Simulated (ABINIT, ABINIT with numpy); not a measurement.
# Zero-point renormalisation of the gap of BN (scaled on purpose to 0.96 of the tabulated volume) by perturbation theory, part 2 of 2

Wanted: Fan–Migdal and Debye–Waller terms at the band edges of BN (scaled on purpose to 0.96 of the tabulated volume), and their convergence with the wavevector mesh.

ABINIT 10.8.3; DFT LDA, scalar-relativistic, plane waves, PseudoDojo norm-conserving pseudopotentials.

So far. Step 3 (Linear response on the coarse mesh): The ε∞ is isotropic, 4.52. Step 6 (The electron–phonon self-energy, k-mesh 8×8×8, fine …): On the mass shell the zero-point shift moves by +165 meV from the mesh before.

### 7. Self-energy, k-mesh 16×16×16, fine mesh 16×16×16

A denser mesh for the sum, with the potentials interpolated from the coarse one.

File eph_q16.abi:

```
# electron-phonon self-energy
optdriver 7
eph_task 4
getddb_filepath "merged_DDB"
getdvdb_filepath "merged_DVDB"
getwfk_filepath "nscf16_14o_WFK"
getpot_filepath "gso_POT"
ddb_ngqpt 4 4 4
eph_ngqpt_fine 16 16 16
eph_stern 1
eph_intmeth 1
zcut 0.01 eV
tmesh 0.0 100.0 9
gw_qprange 0
symsigma 1
eph_frohl_ntheta 12
nfreqsp 241
freqspmax 2.4 eV
prtphdos 0
mixprec 1
boxcutmin 1.1
tolwfr 1.0d-14

# basis, mesh and filling
ecut 42.0
ngkpt 16 16 16
nshiftk 1
shiftk 0.0 0.0 0.0
istwfk *1
occopt 1
nband 14
nstep 100
diemac 9.0
prtebands 0
prtgsr 0

# cell and atoms
acell 3*1.0 Angstrom
rprim 
    -1.788497983 0.0 1.788497983
    0.0 1.788497983 1.788497983
    -1.788497983 1.788497983 0.0
ntypat 2
znucl 5 7
natom 2
typat 1 2
xred 
    0.0 0.0 0.0
    0.75 0.75 0.75
pp_dirpath "./pseudo"
pseudos "B.upf, N.upf"
```

Command:

```bash
> OMP_NUM_THREADS=1 mpirun -n 5 abinit eph_q16.abi > eph_q16.log
```

Numbers of over 12 decimals in the logs are rounded to 6 here.

Output:

```text
- input  file    -> eph_q16.abi
- output file    -> eph_q16.abo
- root for input  files -> eph_q16i
- root for output files -> eph_q16o

 Symmetries : space group F-4 3 m (#216); Bravais cF (face-center cubic)
================================================================================
 Values of the parameters that define the memory need of the present run
     intxc =       0    ionmov =       0      iscf =       7    lmnmax =       4
     lnmax =       4     mgfft =      16  mpssoang =       2    mqgrid =    3001
[...]
tolwfr      1.00000000E-14
            tmesh      0.00000000E+00  1.00000000E+02  9.00000000E+00
            typat      1  2
           xangst      0.0000000000E+00  0.0000000000E+00  0.0000000000E+00
[...]
xcart      0.0000000000E+00  0.0000000000E+00  0.0000000000E+00
                      -5.0696570469E+00  5.0696570469E+00  5.0696570469E+00
             xred      0.0000000000E+00  0.0000000000E+00  0.0000000000E+00
                       7.5000000000E-01  7.5000000000E-01  7.5000000000E-01
             zcut      3.67493222E-04 Hartree
            znucl        5.00000    7.00000

================================================================================
```

The job ended after 15 s (5 MPI ranks of Intel Xeon at 2.80GHz (Skylake/Cascade Lake), shared host; peak memory 0.12 GiB).

Bands 1 to 4 are filled; E_QP and Z are left blank where the level sits near a pole and the linearised equation fails. Self energy, by row:

| T (K) | k1 | k2 | k3 | band | E_KS (eV) | E_QP (eV) | E_QP - E_KS (eV) | Re Sigma(E_KS) (eV) | Im Sigma(E_KS) (eV) | Z | Fan-Migdal (eV) | Debye-Waller (eV) |
| --- | --- | --- | --- | --- | --- | --- | --- | --- | --- | --- | --- | --- |
| 0 | 0 | 0 | 0 | 2 | 8.426 | 8.588 | 0.162 | 0.196 | -0.002 | 0.826 | -2.172 | 2.368 |
| 0 | 0 | 0 | 0 | 3 | 8.426 | 8.588 | 0.162 | 0.196 | -0.002 | 0.826 | -2.172 | 2.368 |
| 0 | 0 | 0 | 0 | 4 | 8.426 | 8.588 | 0.162 | 0.196 | -0.002 | 0.826 | -2.172 | 2.368 |
| 0 | 0 | 0 | 0 | 5 | 17.32 | - | - | -0.047 | -0.244 | - | -1.551 | 1.504 |
| 0 | 0 | 0 | 0 | 6 | 17.32 | - | - | -0.047 | -0.244 | - | -1.551 | 1.504 |
| 0 | 0 | 0 | 0 | 7 | 17.32 | - | - | -0.047 | -0.244 | - | -1.551 | 1.504 |
| 300 | 0 | 0 | 0 | 2 | 8.426 | 8.588 | 0.162 | 0.2 | -0.002 | 0.812 | -2.554 | 2.753 |
| 300 | 0 | 0 | 0 | 3 | 8.426 | 8.588 | 0.162 | 0.2 | -0.002 | 0.812 | -2.554 | 2.753 |
| 300 | 0 | 0 | 0 | 4 | 8.426 | 8.588 | 0.162 | 0.2 | -0.002 | 0.812 | -2.554 | 2.753 |
| 300 | 0 | 0 | 0 | 5 | 17.32 | - | - | -0.056 | -0.256 | - | -1.774 | 1.718 |
| 300 | 0 | 0 | 0 | 6 | 17.32 | - | - | -0.056 | -0.256 | - | -1.774 | 1.718 |
| 300 | 0 | 0 | 0 | 7 | 17.32 | - | - | -0.056 | -0.256 | - | -1.774 | 1.718 |
| 600 | 0 | 0 | 0 | 2 | 8.426 | 8.584 | 0.158 | 0.223 | -0.004 | 0.711 | -3.671 | 3.894 |
| 600 | 0 | 0 | 0 | 3 | 8.426 | 8.584 | 0.158 | 0.223 | -0.004 | 0.711 | -3.671 | 3.894 |
| 600 | 0 | 0 | 0 | 4 | 8.426 | 8.584 | 0.158 | 0.223 | -0.004 | 0.711 | -3.671 | 3.894 |
| 600 | 0 | 0 | 0 | 5 | 17.32 | - | - | -0.107 | -0.346 | - | -2.482 | 2.375 |
| 600 | 0 | 0 | 0 | 6 | 17.32 | - | - | -0.107 | -0.346 | - | -2.482 | 2.375 |
| 600 | 0 | 0 | 0 | 7 | 17.32 | - | - | -0.107 | -0.346 | - | -2.482 | 2.375 |
| 0 | 0.5 | 0.5 | 0 | 3 | 3.336 | - | - | -0.036 | -0.105 | - | -1.651 | 1.615 |
| 0 | 0.5 | 0.5 | 0 | 4 | 3.336 | - | - | -0.036 | -0.105 | - | -1.651 | 1.615 |
| 0 | 0.5 | 0.5 | 0 | 5 | 12.89 | 12.7 | -0.186 | -0.205 | -0.001 | 0.907 | -0.528 | 0.323 |
| 300 | 0.5 | 0.5 | 0 | 3 | 3.336 | - | - | -0.032 | -0.112 | - | -1.904 | 1.872 |
| 300 | 0.5 | 0.5 | 0 | 4 | 3.336 | - | - | -0.032 | -0.112 | - | -1.904 | 1.872 |
| 300 | 0.5 | 0.5 | 0 | 5 | 12.89 | 12.7 | -0.19 | -0.211 | -0.001 | 0.901 | -0.58 | 0.369 |
| 600 | 0.5 | 0.5 | 0 | 3 | 3.336 | - | - | -0.035 | -0.134 | - | -2.672 | 2.636 |
| 600 | 0.5 | 0.5 | 0 | 4 | 3.336 | - | - | -0.035 | -0.134 | - | -2.672 | 2.636 |
| 600 | 0.5 | 0.5 | 0 | 5 | 12.89 | 12.68 | -0.212 | -0.247 | -0.002 | 0.858 | -0.758 | 0.51 |

Non-adiabatic Allen-Heine-Cardona theory, fixed cell. Shift of the fundamental gap, on the mass shell against temperature:

| temperature (K) | shift of the fundamental gap, on the mass shell (meV) |
| --- | --- |
| 0 | -401 |
| 100 | -402 |
| 200 | -404 |
| 300 | -411 |
| 400 | -424 |
| 500 | -445 |
| 600 | -470 |
| 700 | -500 |
| 800 | -532 |

On the mass shell the zero-point shift moves by +38 meV from the mesh before.

### 8. Bands for the sum, k-mesh 24×24×24

Against step 4, at the same geometry, the k-mesh changes.

File nscf24_14.abi:

```
# bands on the mesh of the sum
iscf -2
getden_filepath "gso_DEN"
tolwfr 1.0d-16
nbdbuf 4
prtwf 1

# basis, mesh and filling
ecut 42.0
ngkpt 24 24 24
nshiftk 1
shiftk 0.0 0.0 0.0
istwfk *1
occopt 1
nband 18
nstep 100
diemac 9.0
prtebands 0
prtgsr 0

# cell and atoms
acell 3*1.0 Angstrom
rprim 
    -1.788497983 0.0 1.788497983
    0.0 1.788497983 1.788497983
    -1.788497983 1.788497983 0.0
ntypat 2
znucl 5 7
natom 2
typat 1 2
xred 
    0.0 0.0 0.0
    0.75 0.75 0.75
pp_dirpath "./pseudo"
pseudos "B.upf, N.upf"
```

The mesh is denser.

Command:

```bash
> OMP_NUM_THREADS=1 mpirun -n 5 abinit nscf24_14.abi > nscf24_14.log
```

Output:

```text
- input  file    -> nscf24_14.abi
- output file    -> nscf24_14.abo
- root for input  files -> nscf24_14i
- root for output files -> nscf24_14o

 Symmetries : space group F-4 3 m (#216); Bravais cF (face-center cubic)
================================================================================
 Values of the parameters that define the memory need of the present run
     intxc =       0    ionmov =       0      iscf =      -2    lmnmax =       4
     lnmax =       4     mgfft =      30  mpssoang =       2    mqgrid =    3001
[...]
[...]
                       outvars : Printing only first  50 k-points.
           xangst      0.0000000000E+00  0.0000000000E+00  0.0000000000E+00
[...]
xcart      0.0000000000E+00  0.0000000000E+00  0.0000000000E+00
                      -5.0696570469E+00  5.0696570469E+00  5.0696570469E+00
             xred      0.0000000000E+00  0.0000000000E+00  0.0000000000E+00
                       7.5000000000E-01  7.5000000000E-01  7.5000000000E-01
            znucl        5.00000    7.00000

================================================================================
```

It took 41 s on 5 MPI ranks; peak memory 0.09 GiB.

### 9. The electron–phonon self-energy, k-mesh 24×24×24, fine mesh 24×24×24

A denser mesh for the sum, with the potentials interpolated from the coarse one.

eph_q24.abi, as its differences from eph_q16.abi of step 7:

```diff
@@ -5,6 +5,6 @@
 getdvdb_filepath "merged_DVDB"
-getwfk_filepath "nscf16_14o_WFK"
+getwfk_filepath "nscf24_14o_WFK"
 getpot_filepath "gso_POT"
 ddb_ngqpt 4 4 4
-eph_ngqpt_fine 16 16 16
+eph_ngqpt_fine 24 24 24
 eph_stern 1
@@ -25,3 +25,3 @@
 ecut 42.0
-ngkpt 16 16 16
+ngkpt 24 24 24
 nshiftk 1
```

Command:

```bash
> OMP_NUM_THREADS=1 mpirun -n 5 abinit eph_q24.abi > eph_q24.log
```

Output:

```text
- input  file    -> eph_q24.abi
- output file    -> eph_q24.abo
- root for input  files -> eph_q24i
- root for output files -> eph_q24o

 Symmetries : space group F-4 3 m (#216); Bravais cF (face-center cubic)
================================================================================
 Values of the parameters that define the memory need of the present run
     intxc =       0    ionmov =       0      iscf =       7    lmnmax =       4
     lnmax =       4     mgfft =      16  mpssoang =       2    mqgrid =    3001
[...]
tolwfr      1.00000000E-14
            tmesh      0.00000000E+00  1.00000000E+02  9.00000000E+00
            typat      1  2
           xangst      0.0000000000E+00  0.0000000000E+00  0.0000000000E+00
[...]
xcart      0.0000000000E+00  0.0000000000E+00  0.0000000000E+00
                      -5.0696570469E+00  5.0696570469E+00  5.0696570469E+00
             xred      0.0000000000E+00  0.0000000000E+00  0.0000000000E+00
                       7.5000000000E-01  7.5000000000E-01  7.5000000000E-01
             zcut      3.67493222E-04 Hartree
            znucl        5.00000    7.00000

================================================================================
```

Run time: 45 s. Hardware: 5 MPI ranks; peak memory 0.18 GiB.

Bands 1 to 4 are filled; E_QP and Z are left blank where the level sits near a pole and the linearised equation fails. Self energy, by row:

| T (K) | k1 | k2 | k3 | band | E_KS (eV) | E_QP (eV) | E_QP - E_KS (eV) | Re Sigma(E_KS) (eV) | Im Sigma(E_KS) (eV) | Z | Fan-Migdal (eV) | Debye-Waller (eV) |
| --- | --- | --- | --- | --- | --- | --- | --- | --- | --- | --- | --- | --- |
| 0 | 0 | 0 | 0 | 2 | 8.426 | 8.581 | 0.155 | 0.194 | -0.003 | 0.796 | -2.177 | 2.372 |
| 0 | 0 | 0 | 0 | 3 | 8.426 | 8.581 | 0.155 | 0.194 | -0.003 | 0.796 | -2.177 | 2.372 |
| 0 | 0 | 0 | 0 | 4 | 8.426 | 8.581 | 0.155 | 0.194 | -0.003 | 0.796 | -2.177 | 2.372 |
| 0 | 0 | 0 | 0 | 5 | 17.32 | - | - | -0.361 | -0.197 | - | -1.867 | 1.506 |
| 0 | 0 | 0 | 0 | 6 | 17.32 | - | - | -0.361 | -0.197 | - | -1.867 | 1.506 |
| 0 | 0 | 0 | 0 | 7 | 17.32 | - | - | -0.361 | -0.197 | - | -1.867 | 1.506 |
| 300 | 0 | 0 | 0 | 2 | 8.426 | 8.583 | 0.157 | 0.199 | -0.003 | 0.79 | -2.58 | 2.78 |
| 300 | 0 | 0 | 0 | 3 | 8.426 | 8.583 | 0.157 | 0.199 | -0.003 | 0.79 | -2.58 | 2.78 |
| 300 | 0 | 0 | 0 | 4 | 8.426 | 8.583 | 0.157 | 0.199 | -0.003 | 0.79 | -2.58 | 2.78 |
| 300 | 0 | 0 | 0 | 5 | 17.32 | - | - | -0.371 | -0.21 | - | -2.104 | 1.733 |
| 300 | 0 | 0 | 0 | 6 | 17.32 | - | - | -0.371 | -0.21 | - | -2.104 | 1.733 |
| 300 | 0 | 0 | 0 | 7 | 17.32 | - | - | -0.371 | -0.21 | - | -2.104 | 1.733 |
| 600 | 0 | 0 | 0 | 2 | 8.426 | 8.623 | 0.197 | 0.228 | -0.014 | 0.866 | -3.719 | 3.946 |
| 600 | 0 | 0 | 0 | 3 | 8.426 | 8.623 | 0.197 | 0.228 | -0.014 | 0.866 | -3.719 | 3.946 |
| 600 | 0 | 0 | 0 | 4 | 8.426 | 8.623 | 0.197 | 0.228 | -0.014 | 0.866 | -3.719 | 3.946 |
| 600 | 0 | 0 | 0 | 5 | 17.32 | 17.04 | -0.289 | -0.432 | -0.273 | 0.669 | -2.836 | 2.404 |
| 600 | 0 | 0 | 0 | 6 | 17.32 | 17.04 | -0.289 | -0.432 | -0.273 | 0.669 | -2.836 | 2.404 |
| 600 | 0 | 0 | 0 | 7 | 17.32 | 17.04 | -0.289 | -0.432 | -0.273 | 0.669 | -2.836 | 2.404 |
| 0 | 0.5 | 0.5 | 0 | 3 | 3.336 | - | - | 0.109 | -0.2 | - | -1.509 | 1.618 |
| 0 | 0.5 | 0.5 | 0 | 4 | 3.336 | - | - | 0.109 | -0.2 | - | -1.509 | 1.618 |
| 0 | 0.5 | 0.5 | 0 | 5 | 12.89 | 12.71 | -0.178 | -0.202 | -0.001 | 0.882 | -0.525 | 0.323 |
| 300 | 0.5 | 0.5 | 0 | 3 | 3.336 | - | - | 0.112 | -0.209 | - | -1.778 | 1.89 |
| 300 | 0.5 | 0.5 | 0 | 4 | 3.336 | - | - | 0.112 | -0.209 | - | -1.778 | 1.89 |
| 300 | 0.5 | 0.5 | 0 | 5 | 12.89 | 12.7 | -0.185 | -0.208 | -0.002 | 0.892 | -0.58 | 0.372 |
| 600 | 0.5 | 0.5 | 0 | 3 | 3.336 | - | - | 0.111 | -0.248 | - | -2.561 | 2.671 |
| 600 | 0.5 | 0.5 | 0 | 4 | 3.336 | - | - | 0.111 | -0.248 | - | -2.561 | 2.671 |
| 600 | 0.5 | 0.5 | 0 | 5 | 12.89 | - | - | -0.238 | -0.014 | - | -0.754 | 0.516 |

Non-adiabatic Allen-Heine-Cardona theory, fixed cell. Table of shift of the fundamental gap, on the mass shell by temperature:

| temperature (K) | shift of the fundamental gap, on the mass shell (meV) |
| --- | --- |
| 0 | -396 |
| 100 | -397 |
| 200 | -400 |
| 300 | -407 |
| 400 | -421 |
| 500 | -440 |
| 600 | -466 |
| 700 | -494 |
| 800 | -525 |

On the mass shell the zero-point shift moves by +5 meV from the mesh before.

### 10. Self-energy on 24×24×24, no Fröhlich term, k-mesh 24×24×24, fine mesh 24×24×24

eph_q24-nofrohl.abi, as its differences from eph_q24.abi of step 9:

```diff
@@ -15,3 +15,3 @@
 symsigma 1
-eph_frohl_ntheta 12
+eph_frohl_ntheta 0
 nfreqsp 241
```

Command:

```bash
> OMP_NUM_THREADS=1 mpirun -n 5 abinit eph_q24-nofrohl.abi > eph_q24-nofrohl.log
```

Output:

```text
- input  file    -> eph_q24-nofrohl.abi
- output file    -> eph_q24-nofrohl.abo
- root for input  files -> eph_q24-nofrohli
- root for output files -> eph_q24-nofrohlo

 Symmetries : space group F-4 3 m (#216); Bravais cF (face-center cubic)
================================================================================
 Values of the parameters that define the memory need of the present run
     intxc =       0    ionmov =       0      iscf =       7    lmnmax =       4
     lnmax =       4     mgfft =      16  mpssoang =       2    mqgrid =    3001
[...]
tolwfr      1.00000000E-14
            tmesh      0.00000000E+00  1.00000000E+02  9.00000000E+00
            typat      1  2
           xangst      0.0000000000E+00  0.0000000000E+00  0.0000000000E+00
[...]
xcart      0.0000000000E+00  0.0000000000E+00  0.0000000000E+00
                      -5.0696570469E+00  5.0696570469E+00  5.0696570469E+00
             xred      0.0000000000E+00  0.0000000000E+00  0.0000000000E+00
                       7.5000000000E-01  7.5000000000E-01  7.5000000000E-01
             zcut      3.67493222E-04 Hartree
            znucl        5.00000    7.00000

================================================================================
```

Wall time 45 s (5 MPI ranks); peak memory 0.18 GiB; 3.7 min of CPU time.

This step gave:

```
zero-point shift, linearised       : -294 meV
zero-point shift on the mass shell : -350 meV
valence shift                      : 171 meV, on the mass shell, 0 K
conduction shift                   : -179 meV, on the mass shell, 0 K
gap shift at 300 K                 : -360 meV
```

Bands 1 to 4 are filled; E_QP and Z are left blank where the level sits near a pole and the linearised equation fails. Self energy, by row:

| T (K) | k1 | k2 | k3 | band | E_KS (eV) | E_QP (eV) | E_QP - E_KS (eV) | Re Sigma(E_KS) (eV) | Im Sigma(E_KS) (eV) | Z | Fan-Migdal (eV) | Debye-Waller (eV) |
| --- | --- | --- | --- | --- | --- | --- | --- | --- | --- | --- | --- | --- |
| 0 | 0 | 0 | 0 | 2 | 8.426 | 8.562 | 0.136 | 0.171 | -0.003 | 0.796 | -2.201 | 2.372 |
| 0 | 0 | 0 | 0 | 3 | 8.426 | 8.562 | 0.136 | 0.171 | -0.003 | 0.796 | -2.201 | 2.372 |
| 0 | 0 | 0 | 0 | 4 | 8.426 | 8.562 | 0.136 | 0.171 | -0.003 | 0.796 | -2.201 | 2.372 |
| 0 | 0 | 0 | 0 | 5 | 17.32 | - | - | -0.338 | -0.197 | - | -1.844 | 1.506 |
| 0 | 0 | 0 | 0 | 6 | 17.32 | - | - | -0.338 | -0.197 | - | -1.844 | 1.506 |
| 0 | 0 | 0 | 0 | 7 | 17.32 | - | - | -0.338 | -0.197 | - | -1.844 | 1.506 |
| 300 | 0 | 0 | 0 | 2 | 8.426 | 8.565 | 0.139 | 0.176 | -0.003 | 0.79 | -2.604 | 2.78 |
| 300 | 0 | 0 | 0 | 3 | 8.426 | 8.565 | 0.139 | 0.176 | -0.003 | 0.79 | -2.604 | 2.78 |
| 300 | 0 | 0 | 0 | 4 | 8.426 | 8.565 | 0.139 | 0.176 | -0.003 | 0.79 | -2.604 | 2.78 |
| 300 | 0 | 0 | 0 | 5 | 17.32 | - | - | -0.348 | -0.21 | - | -2.081 | 1.733 |
| 300 | 0 | 0 | 0 | 6 | 17.32 | - | - | -0.348 | -0.21 | - | -2.081 | 1.733 |
| 300 | 0 | 0 | 0 | 7 | 17.32 | - | - | -0.348 | -0.21 | - | -2.081 | 1.733 |
| 600 | 0 | 0 | 0 | 2 | 8.426 | 8.603 | 0.177 | 0.204 | -0.014 | 0.866 | -3.742 | 3.946 |
| 600 | 0 | 0 | 0 | 3 | 8.426 | 8.603 | 0.177 | 0.204 | -0.014 | 0.866 | -3.742 | 3.946 |
| 600 | 0 | 0 | 0 | 4 | 8.426 | 8.603 | 0.177 | 0.204 | -0.014 | 0.866 | -3.742 | 3.946 |
| 600 | 0 | 0 | 0 | 5 | 17.32 | 17.05 | -0.273 | -0.409 | -0.273 | 0.669 | -2.813 | 2.404 |
| 600 | 0 | 0 | 0 | 6 | 17.32 | 17.05 | -0.273 | -0.409 | -0.273 | 0.669 | -2.813 | 2.404 |
| 600 | 0 | 0 | 0 | 7 | 17.32 | 17.05 | -0.273 | -0.409 | -0.273 | 0.669 | -2.813 | 2.404 |
| 0 | 0.5 | 0.5 | 0 | 3 | 3.336 | - | - | 0.085 | -0.2 | - | -1.532 | 1.618 |
| 0 | 0.5 | 0.5 | 0 | 4 | 3.336 | - | - | 0.085 | -0.2 | - | -1.532 | 1.618 |
| 0 | 0.5 | 0.5 | 0 | 5 | 12.89 | 12.73 | -0.158 | -0.179 | -0.001 | 0.882 | -0.502 | 0.323 |
| 300 | 0.5 | 0.5 | 0 | 3 | 3.336 | - | - | 0.088 | -0.209 | - | -1.802 | 1.89 |
| 300 | 0.5 | 0.5 | 0 | 4 | 3.336 | - | - | 0.088 | -0.209 | - | -1.802 | 1.89 |
| 300 | 0.5 | 0.5 | 0 | 5 | 12.89 | 12.72 | -0.164 | -0.184 | -0.002 | 0.892 | -0.556 | 0.372 |
| 600 | 0.5 | 0.5 | 0 | 3 | 3.336 | - | - | 0.087 | -0.248 | - | -2.584 | 2.671 |
| 600 | 0.5 | 0.5 | 0 | 4 | 3.336 | - | - | 0.087 | -0.248 | - | -2.584 | 2.671 |
| 600 | 0.5 | 0.5 | 0 | 5 | 12.89 | - | - | -0.214 | -0.014 | - | -0.73 | 0.516 |

Non-adiabatic Allen-Heine-Cardona theory, fixed cell. Table of shift of the fundamental gap, on the mass shell by temperature:

| temperature (K) | shift of the fundamental gap, on the mass shell (meV) |
| --- | --- |
| 0 | -350 |
| 100 | -350 |
| 200 | -352 |
| 300 | -360 |
| 400 | -374 |
| 500 | -394 |
| 600 | -418 |
| 700 | -447 |
| 800 | -477 |

This run: without the analytic Froehlich term at the zone centre.

Side by side:

| quantity | this run | reference run on the same mesh | difference |
| --- | --- | --- | --- |
| zero-point shift on the mass shell (meV) | -350 | -396 | 46 |
| valence shift (meV, on the mass shell, 0 K) | 171 | 194 | -23 |
| conduction shift (meV, on the mass shell, 0 K) | -179 | -202 | 23 |
| gap shift at 300 K (meV) | -360 | -407 | 47 |

One result that differs is the valence shift, 171 meV, on the mass shell, 0 K against 194 meV, on the mass shell, 0 K.

### 11. Convergence with the mesh

This step: DFT LDA, scalar-relativistic, plane waves, PseudoDojo norm-conserving pseudopotentials (ABINIT with numpy post-processing).

Hardware: a CPU of Intel Xeon at 2.80GHz (Skylake/Cascade Lake), shared host.

Fundamental gap on each mesh; potentials interpolated from the coarse mesh. Series, by row:

| mesh of the sum | Kohn-Sham gap (eV) | zero-point shift, linearised quasiparticle equation (meV) | zero-point shift on the mass shell (meV) | the same without the Froehlich term at the zone centre (meV) | shift at 300 K on the mass shell (meV) | CPU time with the phonons (s) |
| --- | --- | --- | --- | --- | --- | --- |
| 4x4x4 | 4.462 | -395 | -604 | -373 | -610 | 2394 |
| 8x8x8 | 4.462 | -384 | -439 | -303 | -448 | 2408 |
| 16x16x16 | 4.462 | -348 | -401 | -331 | -411 | 2506 |
| 24x24x24 | 4.462 | -333 | -396 | -350 | -407 | 2785 |

### 12. Results

```yaml
kohn_sham_gap: 4.46 eV
zero_point_shift_of_the_gap_4x4x4_wavevectors: -604 meV on the mass shell, -395 meV linearised
zero_point_shift_of_the_gap_8x8x8_wavevectors: -439 meV on the mass shell, -384 meV linearised
zero_point_shift_of_the_gap_16x16x16_wavevectors: -401 meV on the mass shell, -348 meV linearised
zero_point_shift_of_the_gap_24x24x24_wavevectors: -396 meV on the mass shell, -333 meV linearised
shift_at_300_k_densest_mesh: -407 meV
```

Zero-point motion shifts the gap of BN (scaled on purpose to 0.96 of the tabulated volume) by -396 meV on the densest mesh, 9 % of the Kohn–Sham gap, and heating to 300 K adds -11 meV. The cell is of space group F-43m. On the densest mesh the valence top moves by +194 meV and the conduction bottom by -202 meV at 0 K. The last refinement of the mesh changed the shift by +5 meV, which is small against the shift. The Fröhlich pole makes the plain sum converge as a + b/N at large N. The last two meshes, N = 16 and 24, extrapolate to a = -388 meV, against -396 meV with the analytic term on the densest mesh; coarser meshes do not yet follow the law. Without the analytic Fröhlich term at the zone centre the densest mesh gives -350 meV against -396 meV with it. The difference is the size of the analytic term on this mesh. Thermal expansion and anharmonic terms are left out, and cutoffs and meshes are modest. On the mass shell means the self-energy taken at the Kohn–Sham level; linearised means that value times the weight Z.

[Launcher and loader lines and one remark on files are left out of these logs.]

[Logs are printed without paths, hosts, clocks, repeated set-up lines and the standing remarks that a program may print on its own settings, such as how far it seeks lower states.]

[Hosts, paths, dates, database ids (printed as entryN), source tags and the programs' standing remarks are cut or masked in the printed files.]
